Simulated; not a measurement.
**P_Si (0) in a 72-atom cell of SiO2 (P3_121)**

Wanted: the geometry of P_Si at charge 0 in SiO2 (P3_121), and the states that it brings. We take a cell of 72 host atoms with 1 Si taken out and 1 P put in.

Program: an electronic-structure code. Level of theory: plane-wave PAW DFT, r2SCAN; relaxation and single points of a defect supercell. Results are calculated unless marked as measured.

### 1. The starting structure

The cell holds 72 atoms: 23 Si, 48 O and 1 P. Its edges and angles: a = 9.842 Å, b = 9.842 Å, c = 10.833 Å, α = 90.0°, β = 90.0°, γ = 120.0°. It derives from SiO2 (space group P3_121). Nearest the centre at fractional (0.266, 0.266, 0.500): P10 at 0.00 Å, O9 at 1.61 Å, O14 at 1.61 Å, O16 at 1.62 Å, O4 at 1.62 Å, Si30 at 3.06 Å, Si38 at 3.06 Å, Si12 at 3.06 Å.

The host's dielectric constants go in as inputs: (2.49, 2.49, 2.52) for the electrons alone, (4.64, 4.64, 4.86) with the ions, computed on the host (DFPT, PBEsol, on the r2SCAN cell), and a cell off the functional's own equilibrium shifts the ionic part.

The cell's shortest repeat is 9.8 Å.

The total moment is held at 1 μB.

### 2. Relaxing the atoms, r2SCAN

Each atom starts 0.05 Å or so off its site in a random direction: a symmetric start keeps its symmetry, and would miss off-centre moves and Jahn–Teller distortions. Forces are taken at one point at (¼, ¼, ¼). The electron count is odd, so at least one spin is unpaired; this run locks the moment at 1 μB.

The input, q0_M1.relax/input.yaml:

```yaml
crystal:
  lattice:
    - [9.84220413, 0.0, 0.0]
    - [-4.92110207, 8.52359881, 0.0]
    - [0.0, 0.0, 10.83306953]
  atoms:
    - { symbol: Si, position: [0.26551436, 0.26551436, 0.0] }
    - { symbol: Si, position: [0.0, 0.23448564, 0.33333333] }
    - { symbol: Si, position: [0.23448564, 0.0, 0.16666667] }
    - { symbol: O, position: [0.13451903, 0.2066065, 0.39229212] }
    - { symbol: O, position: [0.2933935, 0.42791253, 0.05895878] }
    - { symbol: O, position: [0.07208747, 0.36548097, 0.22562545] }
    - { symbol: O, position: [0.2066065, 0.13451903, 0.10770788] }
    - { symbol: O, position: [0.36548097, 0.07208747, 0.27437455] }
    - { symbol: O, position: [0.42791253, 0.2933935, 0.44104122] }
    - { symbol: P, position: [0.26551436, 0.26551436, 0.5] }
    - { symbol: Si, position: [0.0, 0.23448564, 0.83333333] }
    - { symbol: Si, position: [0.23448564, 0.0, 0.66666667] }
    - { symbol: O, position: [0.13451903, 0.2066065, 0.89229212] }
    - { symbol: O, position: [0.2933935, 0.42791253, 0.55895878] }
    - { symbol: O, position: [0.07208747, 0.36548097, 0.72562545] }
    - { symbol: O, position: [0.2066065, 0.13451903, 0.60770788] }
    - { symbol: O, position: [0.36548097, 0.07208747, 0.77437455] }
    - { symbol: O, position: [0.42791253, 0.2933935, 0.94104122] }
    - { symbol: Si, position: [0.26551436, 0.76551436, 0.0] }
    - { symbol: Si, position: [0.0, 0.73448564, 0.33333333] }
    - { symbol: Si, position: [0.23448564, 0.5, 0.16666667] }
    - { symbol: O, position: [0.13451903, 0.7066065, 0.39229212] }
    - { symbol: O, position: [0.2933935, 0.92791253, 0.05895878] }
    - { symbol: O, position: [0.07208747, 0.86548097, 0.22562545] }
    - { symbol: O, position: [0.2066065, 0.63451903, 0.10770788] }
    - { symbol: O, position: [0.36548097, 0.57208747, 0.27437455] }
    - { symbol: O, position: [0.42791253, 0.7933935, 0.44104122] }
    - { symbol: Si, position: [0.26551436, 0.76551436, 0.5] }
    - { symbol: Si, position: [0.0, 0.73448564, 0.83333333] }
    - { symbol: Si, position: [0.23448564, 0.5, 0.66666667] }
    - { symbol: O, position: [0.13451903, 0.7066065, 0.89229212] }
    - { symbol: O, position: [0.2933935, 0.92791253, 0.55895878] }
    - { symbol: O, position: [0.07208747, 0.86548097, 0.72562545] }
    - { symbol: O, position: [0.2066065, 0.63451903, 0.60770788] }
    - { symbol: O, position: [0.36548097, 0.57208747, 0.77437455] }
    - { symbol: O, position: [0.42791253, 0.7933935, 0.94104122] }
    - { symbol: Si, position: [0.76551436, 0.26551436, 0.0] }
    - { symbol: Si, position: [0.5, 0.23448564, 0.33333333] }
    - { symbol: Si, position: [0.73448564, 0.0, 0.16666667] }
    - { symbol: O, position: [0.63451903, 0.2066065, 0.39229212] }
    - { symbol: O, position: [0.7933935, 0.42791253, 0.05895878] }
    - { symbol: O, position: [0.57208747, 0.36548097, 0.22562545] }
    - { symbol: O, position: [0.7066065, 0.13451903, 0.10770788] }
    - { symbol: O, position: [0.86548097, 0.07208747, 0.27437455] }
    - { symbol: O, position: [0.92791253, 0.2933935, 0.44104122] }
    - { symbol: Si, position: [0.76551436, 0.26551436, 0.5] }
    - { symbol: Si, position: [0.5, 0.23448564, 0.83333333] }
    - { symbol: Si, position: [0.73448564, 0.0, 0.66666667] }
    - { symbol: O, position: [0.63451903, 0.2066065, 0.89229212] }
    - { symbol: O, position: [0.7933935, 0.42791253, 0.55895878] }
    - { symbol: O, position: [0.57208747, 0.36548097, 0.72562545] }
    - { symbol: O, position: [0.7066065, 0.13451903, 0.60770788] }
    - { symbol: O, position: [0.86548097, 0.07208747, 0.77437455] }
    - { symbol: O, position: [0.92791253, 0.2933935, 0.94104122] }
    - { symbol: Si, position: [0.76551436, 0.76551436, 0.0] }
    - { symbol: Si, position: [0.5, 0.73448564, 0.33333333] }
    - { symbol: Si, position: [0.73448564, 0.5, 0.16666667] }
    - { symbol: O, position: [0.63451903, 0.7066065, 0.39229212] }
    - { symbol: O, position: [0.7933935, 0.92791253, 0.05895878] }
    - { symbol: O, position: [0.57208747, 0.86548097, 0.22562545] }
    - { symbol: O, position: [0.7066065, 0.63451903, 0.10770788] }
    - { symbol: O, position: [0.86548097, 0.57208747, 0.27437455] }
    - { symbol: O, position: [0.92791253, 0.7933935, 0.44104122] }
    - { symbol: Si, position: [0.76551436, 0.76551436, 0.5] }
    - { symbol: Si, position: [0.5, 0.73448564, 0.83333333] }
    - { symbol: Si, position: [0.73448564, 0.5, 0.66666667] }
    - { symbol: O, position: [0.63451903, 0.7066065, 0.89229212] }
    - { symbol: O, position: [0.7933935, 0.92791253, 0.55895878] }
    - { symbol: O, position: [0.57208747, 0.86548097, 0.72562545] }
    - { symbol: O, position: [0.7066065, 0.63451903, 0.60770788] }
    - { symbol: O, position: [0.86548097, 0.57208747, 0.77437455] }
    - { symbol: O, position: [0.92791253, 0.7933935, 0.94104122] }
  host:
    repeats: [2, 2, 2]
    atoms:
      - { symbol: Si, position: [0.53102872, 0.53102872, 0.0] }
      - { symbol: Si, position: [0.0, 0.46897128, 0.66666667] }
      # ... 7 more atoms of the perfect host
basis:
  ecutwfc: 500
  xc_grid: 2
hamiltonian:
  xc: r2scan
  pseudopotentials: { kind: paw, paw: { folder: soft_1 } }
kpoints:
  mp_grid: { grid: [1, 1, 1], shift: [0.25, 0.25, 0.25] }
magnetization:
  spin_polarized: true
  initial_magnetization: 1
  spin_locking: { lock_magnetization: hard }
scf:
  occupations: { method: fixed }
  max_iter: 100
output:
  forces: true
  charged_corrections:
    epsilon: [2.49, 2.49, 2.52]
    static_epsilon: [4.64, 4.64, 4.86]
    defect_position: [0.265514, 0.265514, 0.5]
relax:
  f_tol: 0.02
  max_steps: 80
  random_displacement: { amplitude: 0.05, seed: 8797 }
checkpoint:
  write: "../q0_M1.relax.run"
  compress: false
  write_wavefunctions: true
  write_every: 100000
```

Launch:

```
dft run input.yaml --threads 4 --pin off --max-ram 15073MiB --backend cpu --events-out ev --progress --plain --runs-dir out
```

Numbers of over 12 decimals in the logs are rounded to 6 here.

The log of the run:

```text
[... repeated set-up lines and file paths are left out, and long positions are rounded to six places ...]
Warning: This run holds its total moment fixed (magnetization.spin_locking.lock_magnetization: hard) and mixes its density by anderson or broyden (scf.mixing.algorithm, typed or taken by auto). [...]
Engine: dft, aarch64-unknown-linux-gnu
Pseudopotentials: kind: paw
Pseudopotential: Si, paw, valence charge 4, recommended cutoff 500 eV (meta_gga), soft_1/Si.paw
Pseudopotential: O, paw, valence charge 6, recommended cutoff 500 eV (meta_gga), soft_1/O.paw
Pseudopotential: P, paw, valence charge 5, recommended cutoff 500 eV (meta_gga), soft_1/P.paw
Functional definition: r2SCAN
  parameter k0 = 0.174
  parameter k1 = 0.065
  parameter a1 = 4.9479
  exchange = r2scan_x(k0 = k0, k1 = k1, a1 = a1)
  correlation = r2scan_c
Crystal: 72 atoms, lattice volume = 908.797 Å³
Basis set: ecut = 500 eV, 23025 PW (Γ), exchange–correlation on 144×144×160 points (8 copies of the dense FFT grid, shifted against one another)
Bands: 265, of which v1, the nominal top of the filled ones, is band 193 counted from 1 (192 counted from 0)
Symmetry: 1 space group operations
k-points: 1
Non-local potential: Si, projectors of the file, l = 0: 2, l = 1: 2, l = 2: 1
Non-local potential: O, projectors of the file, l = 0: 2, l = 1: 2, l = 2: 1
Non-local potential: P, projectors of the file, l = 0: 2, l = 1: 2, l = 2: 1
PAW form: soft (Blöchl's): semilocal exchange-correlation on the pseudo side does not see the compensation charge
PAW frozen core: Si, regenerated for the run's functional (the file was generated under x = pbe(κ = 0.804, μ = 0.219515), c = pbe(β = 0.066725))
PAW frozen core: O, regenerated for the run's functional (the file was generated under x = pbe(κ = 0.804, μ = 0.219515), c = pbe(β = 0.066725))
PAW frozen core: P, regenerated for the run's functional (the file was generated under x = pbe(κ = 0.804, μ = 0.219515), c = pbe(β = 0.066725))
PAW one-centre angular grid: Si, 302 points (default); XC on 160 Gauss nodes
PAW one-centre angular grid: O, 302 points (default); XC on 160 Gauss nodes
PAW one-centre angular grid: P, 302 points (default); XC on 160 Gauss nodes
Initial density: superposition of atomic densities (chi_scale 0.1, normalization cell, long waves kept (reshape's long-wave potential 0.05 eV rms))
Starting moments: Σ|m| = 1 μB on 72 of 72 sites
Initial wavefunctions: pseudopotential atomic-orbital guess
Functional: x = r2scan, c = r2scan; τ floored in thin density (d = 2e-4 eV/Å³)
SCF iter   1: F=—  HF=-42862.542676 eV  |F-HF|=—  |Δ(HF+E_count)|=         —  Δρ=6.58e-2 (↑6.49e-2 ↓6.58e-2)  dr2=1.43e2  dr2_τ=4.10e0  dr2_m=1.12e-2  M=1.000 μB ∫|m|=1.003 μB  β_m=1.20  ethr=3.10e-3  ⟨swp⟩=5.0  Hψ=1740  notcnv=0  defer=136
preconditioner: auto → Resta (q_TF=auto, 2.364 Å⁻¹)  ε∞=2.9  [insulator: Δε(μ)=0.535 eV  Ē_g=15.219 eV  n_scr=212 (ndim 8)  ℏωp=20.9 eV  f_vac=0.004  ε∞_Penn≈2.9]
spin=Collinear: Resta preconditioning applied to the charge; magnetization (m = ρ↑ − ρ↓) channel mixes plain (no charge-response kernel on spin).
SCF iter   2: F=—  HF=-42834.853176 eV  |F-HF|=—  |Δ(HF+E_count)|=    2.77e1  Δρ=3.24e-2 (↑3.24e-2 ↓3.22e-2)  dr2=3.61e1  dr2_τ=4.23e-1  dr2_m=2.45e-2  M=1.000 μB ∫|m|=1.055 μB  β_m=1.20  ethr=3.10e-3  ⟨swp⟩=3.0  Hψ=945  notcnv=0  defer=140  κ⁻¹=1.0e0(r=1)
SCF iter   3: F=—  HF=-42832.054036 eV  |F-HF|=—  |Δ(HF+E_count)|=    2.80e0  Δρ=1.63e-2 (↑1.62e-2 ↓1.63e-2)  dr2=4.96e0  dr2_τ=8.67e-2  dr2_m=2.23e-3  M=1.000 μB ∫|m|=1.204 μB  β_m=1.20  ethr=3.10e-3  ⟨swp⟩=4.0  Hψ=1088  notcnv=0  defer=137  κ⁻¹=4.8e-2(r=2)
SCF iter   4: F=—  HF=-42832.657835 eV  |F-HF|=—  |Δ(HF+E_count)|=   6.04e-1  Δρ=1.04e-2 (↑1.04e-2 ↓1.00e-2)  dr2=1.58e0  dr2_τ=3.87e-2  dr2_m=1.58e-3  M=1.000 μB ∫|m|=1.134 μB  β_m=1.20  ethr=1.29e-3  ⟨swp⟩=2.0  Hψ=551  notcnv=0  defer=141  κ⁻¹=7.3e-3(r=3)
SCF iter   5: F=—  HF=-42832.945172 eV  |F-HF|=—  |Δ(HF+E_count)|=   2.87e-1  Δρ=1.39e-3 (↑1.39e-3 ↓1.27e-3)  dr2=6.02e-2  dr2_τ=1.06e-3  dr2_m=1.23e-3  M=1.000 μB ∫|m|=1.096 μB  β_m=1.20  ethr=4.11e-4  ⟨swp⟩=3.0  Hψ=695  notcnv=0  defer=141  κ⁻¹=3.4e-4(r=4)
SCF iter   6: F=—  HF=-42832.964620 eV  |F-HF|=—  |Δ(HF+E_count)|=   1.94e-2  Δρ=8.85e-4 (↑8.85e-4 ↓8.72e-4)  dr2=1.71e-2  dr2_τ=5.14e-4  dr2_m=1.76e-4  M=1.000 μB ∫|m|=1.086 μB  β_m=1.20  ethr=1.56e-5  ⟨swp⟩=4.0  Hψ=862  notcnv=0  defer=141  κ⁻¹=1.8e-4(r=5)
SCF iter   7: F=—  HF=-42832.973480 eV  |F-HF|=—  |Δ(HF+E_count)|=   8.86e-3  Δρ=4.97e-4 (↑4.97e-4 ↓4.77e-4)  dr2=5.14e-3  dr2_τ=1.29e-4  dr2_m=5.16e-5  M=1.000 μB ∫|m|=1.090 μB  β_m=1.20  ethr=4.44e-6  ⟨swp⟩=3.0  Hψ=744  notcnv=0  defer=141  κ⁻¹=1.6e-5(r=6)
SCF iter   8: F=—  HF=-42832.977177 eV  |F-HF|=—  |Δ(HF+E_count)|=   3.70e-3  Δρ=2.15e-4 (↑2.09e-4 ↓2.15e-4)  dr2=1.07e-3  dr2_τ=2.88e-5  dr2_m=2.04e-5  M=1.000 μB ∫|m|=1.088 μB  β_m=1.20  ethr=1.34e-6  ⟨swp⟩=2.5  Hψ=810  notcnv=0  defer=141  κ⁻¹=8.3e-6(r=7)
SCF iter   9: F=—  HF=-42832.978198 eV  |F-HF|=—  |Δ(HF+E_count)|=   1.02e-3  Δρ=8.60e-5 (↑8.60e-5 ↓7.59e-5)  dr2=1.42e-4  dr2_τ=3.27e-6  dr2_m=7.32e-6  M=1.000 μB ∫|m|=1.088 μB  β_m=1.20  ethr=2.79e-7  ⟨swp⟩=2.0  Hψ=739  notcnv=0  defer=141  κ⁻¹=2.4e-6(r=8)
[...]
relax step  19: F+E_penalty+E_count = -42837.11775505 eV  Δ(F+E_penalty+E_count) = -3.627e-3 eV  max|allowed force component| = 1.467e-1 eV/Å  Δτ_max = 0.0633 Å  (11 SCF iters, accepted)
relax step  20: F+E_penalty+E_count = -42837.11990101 eV  Δ(F+E_penalty+E_count) = -2.146e-3 eV  max|allowed force component| = 1.166e-1 eV/Å  Δτ_max = 0.0262 Å  (7 SCF iters, dr2 threshold 8.43e-6 eV, accepted)
relax step  21: F+E_penalty+E_count = -42837.11858623 eV  Δ(F+E_penalty+E_count) = +1.315e-3 eV  max|allowed force component| = 2.223e-1 eV/Å  Δτ_max = 0.0112 Å  (6 SCF iters, dr2 threshold 8.58e-6 eV, rejected (line search))
relax step  22: F+E_penalty+E_count = -42837.12049314 eV  Δ(F+E_penalty+E_count) = -5.921e-4 eV  max|allowed force component| = 2.773e-2 eV/Å  Δτ_max = 0.0054 Å  (8 SCF iters, accepted)
[...]
relax step  23: F+E_penalty+E_count = -42837.12056752 eV  Δ(F+E_penalty+E_count) = -7.438e-5 eV  max|allowed force component| = 2.678e-3 eV/Å  Δτ_max = 0.0036 Å  (7 SCF iters, accepted)
NSCF: frozen V_eff on 1 k-points
the band table was solved once a step of the walk had ended and its energy, with any forces and stress, was formed, with the checks that follow a solve (2877 applications of the Hamiltonian). They found nothing against the state; [...]
iter 1 solved again at ethr=4.89e-12 eV; its pass at ethr=3.10e-3 eV (dr2=1.88e-8 eV) is discarded
SCF iter   1: F=—  HF=-42837.120567 eV  |F-HF|=—  |Δ(HF+E_count)|=         —  Δρ=9.29e-7 (↑9.29e-7 ↓8.96e-7)  dr2=1.88e-8  dr2_τ=5.58e-10  dr2_m=7.82e-10  M=1.000 μB ∫|m|=1.101 μB  β_m=1.20  ethr=4.89e-12  ⟨swp⟩=1.0  Hψ=1472  notcnv=0
SCF iter   2: F=-42837.120568 eV  HF=-42837.120568 eV  |F-HF|=1.50e-8  |Δ(HF+E_count)|=   1.49e-8  Δρ=6.59e-7 (↑6.59e-7 ↓6.38e-7)  dr2=1.14e-8  dr2_τ=2.27e-10  dr2_m=8.41e-11  M=1.000 μB ∫|m|=1.101 μB  ethr=4.88e-12  ⟨swp⟩=3.5  Hψ=1195  notcnv=0
SCF 24 converged in 2 iterations: F = -42837.120568 eV  dr2 = 1.14e-8
NSCF: frozen V_eff on 1 k-points
the band table was solved once a step of the walk had ended and its energy, with any forces and stress, was formed, with the checks that follow a solve (1856 applications of the Hamiltonian). They found nothing against the state; [...]
SCF converged after 2 iterations
Stability not checked: this state was not tested for a lower state beside it, because the mixer in use, unlike msr1, does not test its closes by its own steps (another_mixer; see scf.mixing.algorithm and scf.lower_state_search)
Magnetization: 1.0000 μB (193.0000 up, 192.0000 down)
Absolute magnetization: 1.1046 μB (∫|ρ↑−ρ↓|, with the PAW one-centre terms)
Spin contamination: 0.0052 ħ² per cell (⟨S²⟩ above its minimum at these occupations)
Per-site moments (μB) at R_I (Å): [(1.7463255581014603e-5, 0.664399), (-0.000915965, 0.663427), (-4.687193486031383e-6, 0.663921), [... 69 left out ...]
Free energy (F): -42837.120568 eV
Harris-Foulkes:  -42837.120568 eV  (|F-HF|=1.50e-8)
Internal energy: -42837.120568 eV  (E = F + TS)
E sigma→0 (E₀):  -42837.120568 eV
Fermi energy:    5.660277 (↑ 5.660277, ↓ 2.076589) eV
--- Per-component energies (eV) ---
  E_band       = -1945.874935
  E_kinetic    = 9429.309774
  E_local      = -23546.649023  (includes V_loc(G=0)·N_el)
  E_nonlocal   = 2998.614972
  E_hartree    = 8647.696867
  E_xc         = -4736.722428
  E_vxc        = -6237.709032  (∫ρ·V_xc dr)
  E_paw        = -20450.899156  (= ΣΔE_a)
  E_vpaw       = -2275.070128  (= ΣTr[D̂ρ^β])
  E_aug_tail   = 0.013532  (compensation charges beyond the density's cutoff)
  E_vtau       = 390.220792  (kinetic-family band-sum trace: ∫τ·v_τ [+ j·A + Jᵃ·Aᵃ] dr)
  E_ewald      = -15175.103128
  E_core_change = -3.381978  (= ΣΔE_core)
  E_smearing   = -0.000000  (= −TS)
  E_closure    = 0.000000  (closes the sum)
  Σ components = -42837.120568   (vs F -42837.120568, Δ=0.00e0)
--- Forces (eV/Å), atoms counted from 1 ---
  atom   1  Si     0.00051936     0.00032494     0.00021355
  atom   2  Si     0.00052635     0.00038897    -0.00064277
  [... 1 atom left out ...]
  atom   4  O      0.00169410    -0.00061893     0.00087261
  [... 4 atoms left out ...]
  atom   9  O      0.00138062    -0.00000589     0.00011447
  atom  10  P     -0.00114597    -0.00140877    -0.00065461
  [... 1 atom left out ...]
  atom  12  Si    -0.00223073     0.00267453    -0.00163274
  [... 1 atom left out ...]
  atom  14  O      0.00036912    -0.00251574    -0.00056354
  [... 1 atom left out ...]
  atom  16  O     -0.00012033     0.00141968     0.00071710
  [... 13 atoms left out ...]
  atom  30  Si     0.00105291     0.00035240    -0.00073106
  [... 1 atom left out ...]
  atom  32  O      0.00099177    -0.00062471     0.00034974
  [... 5 atoms left out ...]
  atom  38  Si    -0.00087235     0.00143411    -0.00022793
  [... 34 atoms left out ...]
  max |Σ_I F_I| component: 1.11e-3 eV/Å
--- Band table (eV) ---
  k-point 0 ↑: bands = ["-18.8100", "-18.1359", "-18.0155", "-17.9867", [... 257 left out ...] "14.9394", "14.9909", "15.0515", "15.0950"]
  k-point 0 ↓: bands = ["-18.6932", "-18.1318", "-18.0096", "-17.9848", [... 257 left out ...] "14.9564", "15.0058", "15.0583", "15.1032"]
--- Relaxed structure (23 steps of the walk, 18 accepted, 0 SCFs on fresh bases) ---
  F+E_penalty+E_count = -42837.12056752 eV   max|allowed force component| = 2.678e-3 eV/Å
  atoms:
    - { symbol: Si, position: [0.263516, 0.264292, -0.000827] }
    - { symbol: Si, position: [-0.003847, 0.224274, 0.328799] }
    [... 1 atom left out ...]
    - { symbol: O, position: [0.126907, 0.180771, 0.378529] }
    [... 4 atoms left out ...]
    - { symbol: O, position: [0.408334, 0.300031, 0.440231] }
    - { symbol: P, position: [0.248466, 0.272738, 0.499300] }
    [... 1 atom left out ...]
    - { symbol: Si, position: [0.231539, 0.000434, 0.658556] }
    [... 1 atom left out ...]
    - { symbol: O, position: [0.334015, 0.415183, 0.605103] }
    [... 1 atom left out ...]
    - { symbol: O, position: [0.194863, 0.123572, 0.585875] }
    [... 13 atoms left out ...]
    - { symbol: Si, position: [0.244071, 0.494505, 0.676129] }
    [... 1 atom left out ...]
    - { symbol: O, position: [0.286864, 0.913216, 0.562255] }
    [... 5 atoms left out ...]
    - { symbol: Si, position: [0.489722, 0.240754, 0.337756] }
    [... 34 atoms left out ...]
```

The job ended after 13 min (4 threads of Arm Neoverse V2, shared host; peak memory 3.6 GiB).

Relaxation path (22 of 23):

```
step  energy less that of the first step (eV)  largest force component (eV/Å)
   1                                   0.0000                          3.6779
   2                                  -1.5899                          2.4088
   3                                  -3.3682                          2.2726
   4                                  -3.4016                          2.6095
   5                                  -3.7990                          1.4068
   6                                  -3.9184                          1.4828
   7                                  -3.9367                          0.7816
   8                                  -3.7206                          1.8885
   9                                  -4.0024                          0.4754
  10                                  -3.9791                          0.7446
  11                                  -4.0244                          0.1288
  13                                  -4.0556                          0.3578
  14                                  -4.0883                          0.5097
  15                                  -4.0648                          0.7473
  16                                  -4.1232                          0.2167
  17                                  -4.1358                          0.1357
  18                                  -4.1320                          0.2991
  19                                  -4.1394                          0.1467
  20                                  -4.1416                          0.1166
  21                                  -4.1403                          0.2223
  22                                  -4.1422                          0.0277
  23                                  -4.1422                          0.0027
```

Relaxation steps 8, 10, 15, 18, 21 were tried and not accepted.

The atoms that moved most (Å, from the sites as typed, ahead of the random displacement, the mean shift of all atoms taken out):

```
atom      dx      dy      dz  length
 O14   0.461  -0.104   0.502   0.689
 O34   0.213  -0.147  -0.153   0.301
  O4   0.051  -0.215  -0.147   0.266
 O35  -0.142   0.071   0.205   0.259
 O16  -0.063  -0.088  -0.235   0.258
  O9  -0.227   0.062  -0.007   0.235
 P10  -0.205   0.067  -0.006   0.215
 O40  -0.156   0.100   0.106   0.213
```

The largest force component ends at 0.0027 eV/Å, within the tolerance of 0.02 eV/Å. The energy fell by 4.14 eV, counted from the randomly displaced start.

Neighbours of P10 at the end:

```
atom  distance (Å)
  O9         1.592
 O16         1.593
 O14         1.676
  O4         1.697
Si30         2.921
 Si2         2.936
Si38         3.090
Si12         3.121
```

[end of part 1 of 2]

[Logs are printed without paths, hosts, clocks, repeated set-up lines and the standing remarks that a program may print on its own settings, such as how far it seeks lower states.]

[Hosts, paths, dates, database ids (printed as entryN), source tags and the programs' standing remarks are cut or masked in the printed files.]

[A defect's name tells the site on which it was built; relaxed atoms can leave that site.]

[For some hosts the program warned that the k-mesh of the response run may be too coarse for force constants and the static dielectric constant; such warnings are not shown here.]
